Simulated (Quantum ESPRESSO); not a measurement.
## C (Diamond) under biaxial strain, [111] free

How do the gap, the valleys and the masses of C (Diamond) change in a film strained to its substrate, grown along [111]? The cell was relaxed beforehand at this level; its volume lies 1.1 % under that of the starting entry.

Main program and level: Quantum ESPRESSO 7.5; DFT PBEsol, scalar-relativistic, plane waves, GBRV ultrasoft pseudopotentials.

Report form: the programs' logs are mostly left out.

### 1. The starting structure

It takes space group Fd-3m (No. 227, cubic). The conventional cell has a = 3.554 Å, b = 3.554 Å, c = 3.554 Å, α = 90.00°, β = 90.00°, γ = 90.00°. Nearest to C lie 4 C at 1.54 Å.

### 2. Ground state

The ground state of the cell from which the strained cells are made.

File scf.in:

```
 &control
    calculation='scf',
    prefix='x',
    outdir='./tmp',
    pseudo_dir='./pseudo',
    tprnfor=.true.,
    tstress=.true.,
 /
 &system
    ibrav=0,
    nat=2,
    ntyp=1,
    ecutwfc=45.0,
    ecutrho=270.0,
    occupations='fixed',
    nbnd=6,
 /
 &electrons
    conv_thr=1.0d-12,
    mixing_beta=0.7,
    electron_maxstep=100,
 /
ATOMIC_SPECIES
 C      12.0110  C.upf
CELL_PARAMETERS angstrom
     0.000000000    1.777049355    1.777049355
     1.777049355    0.000000000    1.777049355
     1.777049355    1.777049355    0.000000000
ATOMIC_POSITIONS crystal
 C      0.500000000   0.500000000   0.500000000
 C      0.750000000   0.750000000   0.750000000
K_POINTS automatic
 8 8 8 0 0 0
```

Started as:

```bash
> OMP_NUM_THREADS=1 mpirun -n 3 pw.x -nk 3 -in scf.in > scf.out
```

Wall time 2.3 s (3 MPI ranks of Intel Xeon at 2.80GHz (Skylake/Cascade Lake), shared host); peak memory 0.08 GiB.

A gap read on the k-mesh alone can miss the band edges.

Numbers from this step:

| Quantity | Value |
| --- | --- |
| free energy | -312.2171 eV |
| energy per atom | -156.1085 eV |
| volume per atom | 5.612 Å³ |
| pressure | 0.031 GPa |
| gap on the ground-state mesh | 4.037 eV |

At this level the gap is 4.04 eV on the k-mesh of the self-consistent run, which can miss the band edges.

### 3. Cell, strain +0 %

The unstrained member of the series.

File scf.in:

```
 &control
    calculation='scf',
    prefix='x',
    outdir='./tmp',
    pseudo_dir='./pseudo',
    tprnfor=.true.,
    tstress=.true.,
 /
 &system
    ibrav=0,
    nat=2,
    ntyp=1,
    ecutwfc=45.0,
    ecutrho=270.0,
    occupations='smearing',
    smearing='gaussian',
    degauss=0.001,
 /
 &electrons
    conv_thr=1.0d-10,
    mixing_beta=0.7,
    electron_maxstep=100,
 /
ATOMIC_SPECIES
 C      12.0110  C.upf
CELL_PARAMETERS angstrom
     0.000030119    1.777079474    1.777079474
     1.777079474    0.000030119    1.777079474
     1.777079474    1.777079474    0.000030119
ATOMIC_POSITIONS crystal
 C      0.500000000   0.500000000   0.500000000
 C      0.750000000   0.750000000   0.750000000
K_POINTS automatic
 8 8 8 0 0 0
```

The job ended after 3.3 s (3 MPI ranks; peak memory 0.08 GiB).

The pressure is 0.02 GPa.

The run ends at a pressure of 0.02 GPa, with forces up to 1.2e-4 eV/Å.

### 4. Band edges, strain +0 %

Central differences along 13 directions give the curvature at each extremum. Two step lengths are used, which the caption names.

File bands.in:

```
 &control
  verbosity = 'high'
    calculation='bands',
    prefix='x',
    outdir='./tmp',
    pseudo_dir='./pseudo',
 /
 &system
  nbnd = 12
    ibrav=0,
    nat=2,
    ntyp=1,
    ecutwfc=45.0,
    ecutrho=270.0,
    occupations='smearing',
    smearing='gaussian',
    degauss=0.001,
 /
 &electrons
  diago_full_acc = .true.
  diago_thr_init = 1.0d-9
    conv_thr=1.0d-10,
    mixing_beta=0.7,
    electron_maxstep=100,
 /
ATOMIC_SPECIES
 C      12.0110  C.upf
CELL_PARAMETERS angstrom
     0.000030119    1.777079474    1.777079474
     1.777079474    0.000030119    1.777079474
     1.777079474    1.777079474    0.000030119
ATOMIC_POSITIONS crystal
 C      0.500000000   0.500000000   0.500000000
 C      0.750000000   0.750000000   0.750000000
K_POINTS crystal
 159
   0.000000000  0.367314811  0.367314811 1
   0.000000192  0.378628051  0.378628051 1
   0.011313239  0.367315003  0.378628051 1
   0.011313239  0.378628051  0.367315003 1
   0.007999804  0.375314615  0.383314148 1
  -0.007999533  0.375314344  0.367314811 1
   0.007999804  0.383314148  0.375314615 1
  -0.007999533  0.367314811  0.375314344 1
      [... 151 more points cut here ...]
```

Started as:

```bash
> OMP_NUM_THREADS=1 mpirun -n 3 pw.x -nk 3 -in bands.in > bands.out
```

Run time: 5.4 s. Hardware: 3 MPI ranks; peak memory 0.08 GiB; 15 s of CPU time.

Principal masses from central differences at 0.008 and 0.03 1/Å; none where several bands meet, where no mass tensor could be fitted or where the gap at the point is too small for a parabola; 0.04 and 0.08 1/Å away from Γ, extrapolated to zero step, since the plane-wave count jumps with k; further search points (duplicates, points on the flank of a listed extremum, points without a mass tensor) are left out. Band extrema:

```
      band          point  k1      k2      k3  valleys in the zone  degeneracy  E - E_VBM (eV)  direct gap there (eV)  m1 (m_e)  m2 (m_e)  m3 (m_e)  DOS mass of one valley (m_e)  conductivity mass (m_e)  non-parabolicity (1/eV)
conduction  (0,0.37,0.37)   0  0.3673  0.3673                    6           1           4.035                  9.799     0.286     0.286      1.62                          0.51                    0.394                        -
   valence              Γ   0       0       0                    1           3               0                  5.567         -         -         -                             -                        -                        -
```

The gap is 4.035 eV.

### 5. Cell, strain -0.5 %

The strain in the plane is imposed. The free axis is adjusted in a few runs until its stress vanishes, with the ions relaxed where symmetry leaves them free; the last run is shown.

File relax.in:

```
 &control
    calculation='relax',
    prefix='x',
    outdir='./tmp',
    pseudo_dir='./pseudo',
    tprnfor=.true.,
    tstress=.true.,
    forc_conv_thr=1.5d-04,
    etot_conv_thr=1.0d-06,
    nstep=40,
 /
 &system
    ibrav=0,
    nat=2,
    ntyp=1,
    ecutwfc=45.0,
    ecutrho=270.0,
    occupations='smearing',
    smearing='gaussian',
    degauss=0.001,
 /
 &electrons
    conv_thr=1.0d-10,
    mixing_beta=0.7,
    electron_maxstep=100,
 /
 &ions
 /
ATOMIC_SPECIES
 C      12.0110  C.upf
CELL_PARAMETERS angstrom
     0.006595893    1.774760001    1.774760001
     1.774760001    0.006595893    1.774760001
     1.774760001    1.774760001    0.006595893
ATOMIC_POSITIONS crystal
 C      0.500000000   0.500000000   0.500000000
 C      0.750000000   0.750000000   0.750000000
K_POINTS automatic
 8 8 8 0 0 0
```

Started as:

```bash
> OMP_NUM_THREADS=1 mpirun -n 3 pw.x -nk 3 -in relax.in > relax.out
```

The job ended after 6.8 s (3 MPI ranks; peak memory 0.22 GiB; 19 s of CPU time).

Hardly anything moved in the relaxation; the energy changed by under 0.2 meV an atom.

With a free strain of +0.06 %, built into this cell, the stress on the free axis is gone.

### 6. Band edges, strain -0.5 %

File bands.in:

```
 &control
  verbosity = 'high'
    calculation='bands',
    prefix='x',
    outdir='./tmp',
    pseudo_dir='./pseudo',
 /
 &system
  nbnd = 12
    ibrav=0,
    nat=2,
    ntyp=1,
    ecutwfc=45.0,
    ecutrho=270.0,
    occupations='smearing',
    smearing='gaussian',
    degauss=0.001,
 /
 &electrons
  diago_full_acc = .true.
  diago_thr_init = 1.0d-9
    conv_thr=1.0d-10,
    mixing_beta=0.7,
    electron_maxstep=100,
 /
 ATOMIC_SPECIES
 C      12.0110  C.upf
CELL_PARAMETERS angstrom
     0.006595893    1.774760001    1.774760001
     1.774760001    0.006595893    1.774760001
     1.774760001    1.774760001    0.006595893
ATOMIC_POSITIONS crystal
 C      0.500059372   0.500059372   0.500059372
 C      0.749940628   0.749940628   0.749940628
K_POINTS crystal
 212
  -0.000836941  0.367323674  0.367323674 1
  -0.000794950  0.378622147  0.378622147 1
   0.010461532  0.367365665  0.378622147 1
   0.010461532  0.378622147  0.367365665 1
   0.007181978  0.375342593  0.383302128 1
  -0.008796476  0.375283209  0.367323674 1
   0.007181978  0.383302128  0.375342593 1
  -0.008796476  0.367323674  0.375283209 1
      [... 204 more points cut here ...]
```

Started as:

```bash
> OMP_NUM_THREADS=1 mpirun -n 3 pw.x -nk 3 -in bands.in > bands.out
```

The job ended after 7.3 s (3 MPI ranks; peak memory 0.22 GiB).

Principal masses from central differences at 0.008 and 0.03 1/Å; none where several bands meet, where no mass tensor could be fitted or where the gap at the point is too small for a parabola; 0.04 and 0.08 1/Å away from Γ, extrapolated to zero step, since the plane-wave count jumps with k; further search points (duplicates, points on the flank of a listed extremum, points without a mass tensor) are left out. Band extrema:

```
      band          point        k1      k2      k3  valleys in the zone  degeneracy  E - E_VBM (eV)  direct gap there (eV)  m1 (m_e)  m2 (m_e)  m3 (m_e)  DOS mass of one valley (m_e)  conductivity mass (m_e)  non-parabolicity (1/eV)
conduction  (0,0.37,0.37)  -8.00e-4  0.3673  0.3673                    6           1           4.046                  9.837     0.276     0.296      1.64                         0.511                    0.394                        -
   valence              Γ         0       0       0                    1           2               0                  5.479         -         -         -                             -                        -                        -
```

The gap is 4.046 eV, +11 meV against the first member of the series.

### 7. Cell, strain +0.5 %

relax.in, as its differences from that of step 5:

```diff
@@ -31,5 +31,5 @@
 CELL_PARAMETERS angstrom
-     0.006595893    1.774760001    1.774760001
-     1.774760001    0.006595893    1.774760001
-     1.774760001    1.774760001    0.006595893
+    -0.006525940    1.779408662    1.779408662
+     1.779408662   -0.006525940    1.779408662
+     1.779408662    1.779408662   -0.006525940
 ATOMIC_POSITIONS crystal
```

Started as:

```bash
> OMP_NUM_THREADS=1 mpirun -n 3 pw.x -nk 3 -in relax.in > relax.out
```

Wall time 6 s (3 MPI ranks); peak memory 0.22 GiB; 17 s of CPU time.

Hardly anything moved in the relaxation; the energy changed by under 0.2 meV an atom.

With a free strain of -0.05 %, built into this cell, the stress on the free axis is gone.

### 8. Band edges, strain +0.5 %

File bands.in:

```
 &control
  verbosity = 'high'
    calculation='bands',
    prefix='x',
    outdir='./tmp',
    pseudo_dir='./pseudo',
 /
 &system
  nbnd = 12
    ibrav=0,
    nat=2,
    ntyp=1,
    ecutwfc=45.0,
    ecutrho=270.0,
    occupations='smearing',
    smearing='gaussian',
    degauss=0.001,
 /
 &electrons
  diago_full_acc = .true.
  diago_thr_init = 1.0d-9
    conv_thr=1.0d-10,
    mixing_beta=0.7,
    electron_maxstep=100,
 /
 ATOMIC_SPECIES
 C      12.0110  C.upf
CELL_PARAMETERS angstrom
    -0.006525940    1.779408662    1.779408662
     1.779408662   -0.006525940    1.779408662
     1.779408662    1.779408662   -0.006525940
ATOMIC_POSITIONS crystal
 C      0.499947256   0.499947256   0.499947256
 C      0.750052744   0.750052744   0.750052744
K_POINTS crystal
 212
   0.000796340  0.367469070  0.367469070 1
   0.000754794  0.378797137  0.378797137 1
   0.012124407  0.367427524  0.378797137 1
   0.012124407  0.378797137  0.367427524 1
   0.008777116  0.375449846  0.383489376 1
  -0.007243191  0.375508600  0.367469070 1
   0.008777116  0.383489376  0.375449846 1
  -0.007243191  0.367469070  0.375508600 1
      [... 204 more points cut here ...]
```

Started as:

```bash
> OMP_NUM_THREADS=1 mpirun -n 3 pw.x -nk 3 -in bands.in > bands.out
```

Wall time 6.2 s (3 MPI ranks); peak memory 0.22 GiB; 18 s of CPU time.

Principal masses from central differences at 0.008 and 0.03 1/Å; none where several bands meet, where no mass tensor could be fitted or where the gap at the point is too small for a parabola; 0.04 and 0.08 1/Å away from Γ, extrapolated to zero step, since the plane-wave count jumps with k; further search points (duplicates, points on the flank of a listed extremum, points without a mass tensor) are left out; none for the valence maximum, since another band lies close below it and the curvature changes within a few kT or between the two step lengths. Band extrema:

```
      band          point       k1      k2      k3  valleys in the zone  degeneracy  E - E_VBM (eV)  direct gap there (eV)  m1 (m_e)  m2 (m_e)  m3 (m_e)  DOS mass of one valley (m_e)  conductivity mass (m_e)  non-parabolicity (1/eV)
conduction  (0,0.37,0.37)  8.00e-4  0.3675  0.3675                    6           1               4                  9.684     0.277     0.296      1.62                          0.51                    0.394                        -
   valence              Γ        0       0       0                    1           1               0                  5.479         -         -         -                             -                        -                        -
```

The gap is 4.000 eV, -35 meV against the first member of the series.

### 9. Cell, strain -1 %

relax.in, as its differences from that of step 7:

```diff
@@ -31,5 +31,5 @@
 CELL_PARAMETERS angstrom
-    -0.006525940    1.779408662    1.779408662
-     1.779408662   -0.006525940    1.779408662
-     1.779408662    1.779408662   -0.006525940
+     0.013184985    1.772463847    1.772463847
+     1.772463847    0.013184985    1.772463847
+     1.772463847    1.772463847    0.013184985
 ATOMIC_POSITIONS crystal
```

Started as:

```bash
> OMP_NUM_THREADS=1 mpirun -n 3 pw.x -nk 3 -in relax.in > relax.out
```

Run time: 5.6 s. Hardware: 3 MPI ranks; peak memory 0.22 GiB; 16 s of CPU time.

No atom moved by 0.005 Å in the relaxation.

With a free strain of +0.11 %, built into this cell, the stress on the free axis is gone.

### 10. Band edges, strain -1 %

File bands.in:

```
 &control
  verbosity = 'high'
    calculation='bands',
    prefix='x',
    outdir='./tmp',
    pseudo_dir='./pseudo',
 /
 &system
  nbnd = 12
    ibrav=0,
    nat=2,
    ntyp=1,
    ecutwfc=45.0,
    ecutrho=270.0,
    occupations='smearing',
    smearing='gaussian',
    degauss=0.001,
 /
 &electrons
  diago_full_acc = .true.
  diago_thr_init = 1.0d-9
    conv_thr=1.0d-10,
    mixing_beta=0.7,
    electron_maxstep=100,
 /
 ATOMIC_SPECIES
 C      12.0110  C.upf
CELL_PARAMETERS angstrom
     0.013184985    1.772463847    1.772463847
     1.772463847    0.013184985    1.772463847
     1.772463847    1.772463847    0.013184985
ATOMIC_POSITIONS crystal
 C      0.500125443   0.500125443   0.500125443
 C      0.749874557   0.749874557   0.749874557
K_POINTS crystal
 212
  -0.001690697  0.368256725  0.368256725 1
  -0.001606758  0.379540581  0.379540581 1
   0.009593159  0.368340663  0.379540581 1
   0.009593159  0.379540581  0.368340663 1
   0.006347547  0.376294969  0.384214506 1
  -0.009610234  0.376176263  0.368256725 1
   0.006347547  0.384214506  0.376294969 1
  -0.009610234  0.368256725  0.376176263 1
      [... 204 more points cut here ...]
```

Started as:

```bash
> OMP_NUM_THREADS=1 mpirun -n 3 pw.x -nk 3 -in bands.in > bands.out
```

The job ended after 7.1 s (3 MPI ranks; peak memory 0.22 GiB).

Principal masses from central differences at 0.008 and 0.03 1/Å; none where several bands meet, where no mass tensor could be fitted or where the gap at the point is too small for a parabola; 0.04 and 0.08 1/Å away from Γ, extrapolated to zero step, since the plane-wave count jumps with k; further search points (duplicates, points on the flank of a listed extremum, points without a mass tensor) are left out. Band extrema:

```
      band          point       k1      k2      k3  valleys in the zone  degeneracy  E - E_VBM (eV)  direct gap there (eV)  m1 (m_e)  m2 (m_e)  m3 (m_e)  DOS mass of one valley (m_e)  conductivity mass (m_e)  non-parabolicity (1/eV)
conduction  (0,0.37,0.37)  -0.0017  0.3683  0.3683                    6           1           4.053                  9.879     0.267     0.308      1.66                         0.515                    0.395                        -
   valence              Γ        0       0       0                    1           2               0                  5.385         -         -         -                             -                        -                        -
```

The gap is 4.053 eV, +18 meV against the first member of the series.

### 11. Cell, strain +1 %

relax.in, as its differences from that of step 9:

```diff
@@ -31,5 +31,5 @@
 CELL_PARAMETERS angstrom
-     0.013184985    1.772463847    1.772463847
-     1.772463847    0.013184985    1.772463847
-     1.772463847    1.772463847    0.013184985
+    -0.013069367    1.781750481    1.781750481
+     1.781750481   -0.013069367    1.781750481
+     1.781750481    1.781750481   -0.013069367
 ATOMIC_POSITIONS crystal
```

Started as:

```bash
> OMP_NUM_THREADS=1 mpirun -n 3 pw.x -nk 3 -in relax.in > relax.out
```

The job ended after 6.9 s (3 MPI ranks; peak memory 0.22 GiB; 20 s of CPU time).

With a free strain of -0.10 %, built into this cell, the stress on the free axis is gone.

### 12. Band edges, strain +1 %

File bands.in:

```
 &control
  verbosity = 'high'
    calculation='bands',
    prefix='x',
    outdir='./tmp',
    pseudo_dir='./pseudo',
 /
 &system
  nbnd = 12
    ibrav=0,
    nat=2,
    ntyp=1,
    ecutwfc=45.0,
    ecutrho=270.0,
    occupations='smearing',
    smearing='gaussian',
    degauss=0.001,
 /
 &electrons
  diago_full_acc = .true.
  diago_thr_init = 1.0d-9
    conv_thr=1.0d-10,
    mixing_beta=0.7,
    electron_maxstep=100,
 /
 ATOMIC_SPECIES
 C      12.0110  C.upf
CELL_PARAMETERS angstrom
    -0.013069367    1.781750481    1.781750481
     1.781750481   -0.013069367    1.781750481
     1.781750481    1.781750481   -0.013069367
ATOMIC_POSITIONS crystal
 C      0.499900708   0.499900708   0.499900708
 C      0.750099292   0.750099292   0.750099292
K_POINTS crystal
 212
   0.001549317  0.368438116  0.368438116 1
   0.001466115  0.379781091  0.379781091 1
   0.012892293  0.368354913  0.379781091 1
   0.012892293  0.379781091  0.368354913 1
   0.009511179  0.376399978  0.384479506 1
  -0.006530211  0.376517644  0.368438116 1
   0.009511179  0.384479506  0.376399978 1
  -0.006530211  0.368438116  0.376517644 1
      [... 204 more points cut here ...]
```

Started as:

```bash
> OMP_NUM_THREADS=1 mpirun -n 3 pw.x -nk 3 -in bands.in > bands.out
```

It took 7.5 s on 3 MPI ranks; peak memory 0.22 GiB.

Principal masses from central differences at 0.008 and 0.03 1/Å; none where several bands meet, where no mass tensor could be fitted or where the gap at the point is too small for a parabola; 0.04 and 0.08 1/Å away from Γ, extrapolated to zero step, since the plane-wave count jumps with k; further search points (duplicates, points on the flank of a listed extremum, points without a mass tensor) are left out; none for the valence maximum, since another band lies close below it and the curvature changes within a few kT or between the two step lengths. Band extrema:

```
      band          point      k1      k2      k3  valleys in the zone  degeneracy  E - E_VBM (eV)  direct gap there (eV)  m1 (m_e)  m2 (m_e)  m3 (m_e)  DOS mass of one valley (m_e)  conductivity mass (m_e)  non-parabolicity (1/eV)
conduction  (0,0.37,0.37)  0.0015  0.3684  0.3684                    6           1           3.966                  9.574     0.268     0.307      1.63                         0.513                    0.395                        -
   valence              Γ       0       0       0                    1           1               0                  5.394         -         -         -                             -                        -                        -
```

The gap is 3.966 eV, -69 meV against the first member of the series.

### 13. Cell, strain -1.5 %

relax.in, as its differences from that of step 11:

```diff
@@ -31,5 +31,5 @@
 CELL_PARAMETERS angstrom
-    -0.013069367    1.781750481    1.781750481
-     1.781750481   -0.013069367    1.781750481
-     1.781750481    1.781750481   -0.013069367
+     0.019785736    1.770179351    1.770179351
+     1.770179351    0.019785736    1.770179351
+     1.770179351    1.770179351    0.019785736
 ATOMIC_POSITIONS crystal
```

Started as:

```bash
> OMP_NUM_THREADS=1 mpirun -n 3 pw.x -nk 3 -in relax.in > relax.out
```

Elapsed: 6.1 s, on 3 MPI ranks; peak memory 0.22 GiB.

With a free strain of +0.17 %, built into this cell, the stress on the free axis is gone.

[end of part 1 of 2]

[Launcher and loader lines and one remark on files are left out of these logs.]

[Logs are printed without paths, hosts, clocks, repeated set-up lines and the standing remarks that a program may print on its own settings, such as how far it seeks lower states.]

[Hosts, paths, dates, database ids (printed as entryN), source tags and the programs' standing remarks are cut or masked in the printed files.]
